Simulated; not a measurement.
System: CoSi2 (Fm-3m), space group Fm-3m.

```
Co Si
1.0
     0.00000    2.68012    2.68012
     2.68012    0.00000    2.68012
     2.68012    2.68012    0.00000
Co Si
1 2
Direct
  0.00000 0.00000 0.00000
  0.25000 0.25000 0.25000
  0.75000 0.75000 0.75000
```

Method: DFT PBE, scalar-relativistic, plane waves, PAW; PAW set soft_1. Run with cutoff 420 eV, 8×8×8 k-mesh, Methfessel-Paxton occupations, smearing width 0.2 eV, 12×12×12 scattering mesh, 2×2×2 q-mesh, PAW set soft 1. This run has no spin polarisation, although Co can carry a moment.

Q: Predict the Eliashberg function α²F against phonon energy.

λ = 2∫α²F(ω)/ω dω weights soft modes most: the lower half of the spectrum holds 25 % of the area but 43 % of λ. The coupling constant from the curve is λ = 0.40; modes below 30.7 meV give half. Distinct peaks of the Eliashberg function α²F (α²F) stand at 21.3, 37.8 and 45.3 meV; the one at 45.3 meV is strongest.

The Eliashberg function α²F has structure finer than the step of the table below, so its rows give means over 1 meV, whole bins alone (the curve runs from 0.188 to 48.0 meV). Peaks (meV: height): α²F 21.3: 0.154, 37.8: 0.347, 45.3: 0.980; α²F tr 19.4: 0.186, 33.7: 0.297, 45.3: 0.970.

Table of Eliashberg function α²F by phonon energy; means over each step:

| phonon energy (meV) | α²F | α²F tr |
| --- | --- | --- |
| 2 | 6.5e-5 | 0 |
| 3 | 3.1e-4 | 4.9e-5 |
| 4 | 0.00111 | 2.3e-4 |
| 5 | 0.00292 | 7.1e-4 |
| 6 | 0.00492 | 0.00137 |
| 7 | 0.00776 | 0.00244 |
| 8 | 0.0121 | 0.00416 |
| 9 | 0.0186 | 0.00706 |
| 10 | 0.0262 | 0.0112 |
| 11 | 0.0351 | 0.0171 |
| 12 | 0.0470 | 0.0269 |
| 13 | 0.0593 | 0.0403 |
| 14 | 0.0789 | 0.0643 |
| 15 | 0.101 | 0.0949 |
| 16 | 0.115 | 0.119 |
| 17 | 0.128 | 0.142 |
| 18 | 0.138 | 0.162 |
| 19 | 0.145 | 0.179 |
| 20 | 0.144 | 0.180 |
| 21 | 0.146 | 0.178 |
| 22 | 0.102 | 0.123 |
| 23 | 0.0798 | 0.0954 |
| 24 | 0.0773 | 0.0913 |
| 25 | 0.0717 | 0.0855 |
| 26 | 0.0668 | 0.0809 |
| 27 | 0.0396 | 0.0470 |
| 28 | 0.0246 | 0.0283 |
| 29 | 0.0381 | 0.0504 |
| 30 | 0.0774 | 0.109 |
| 31 | 0.0913 | 0.128 |
| 32 | 0.0758 | 0.105 |
| 33 | 0.145 | 0.190 |
| 34 | 0.224 | 0.266 |
| 35 | 0.225 | 0.229 |
| 36 | 0.246 | 0.224 |
| 37 | 0.280 | 0.231 |
| 38 | 0.277 | 0.207 |
| 39 | 0.235 | 0.154 |
| 40 | 0.155 | 0.102 |
| 41 | 0.0728 | 0.0826 |
| 42 | 0.0816 | 0.0680 |
| 43 | 0.178 | 0.153 |
| 44 | 0.274 | 0.251 |
| 45 | 0.652 | 0.642 |
| 46 | 0.505 | 0.475 |
| 47 | 0.213 | 0.220 |

Measured cost: 72 s on 4 threads of Arm Neoverse V2, shared host (DFPT phonons and electron-phonon coupling, PBE, CoSi2, 3 atoms, k-mesh 8×8×8, cutoff 420 eV, q-mesh 2×2×2, dense mesh 12×12×12).

[Logs are printed without paths, hosts, clocks, repeated set-up lines and the standing remarks that a program may print on its own settings, such as how far it seeks lower states.]

[Hosts, paths, dates, database ids (printed as entryN), source tags and the programs' standing remarks are cut or masked in the printed files.]
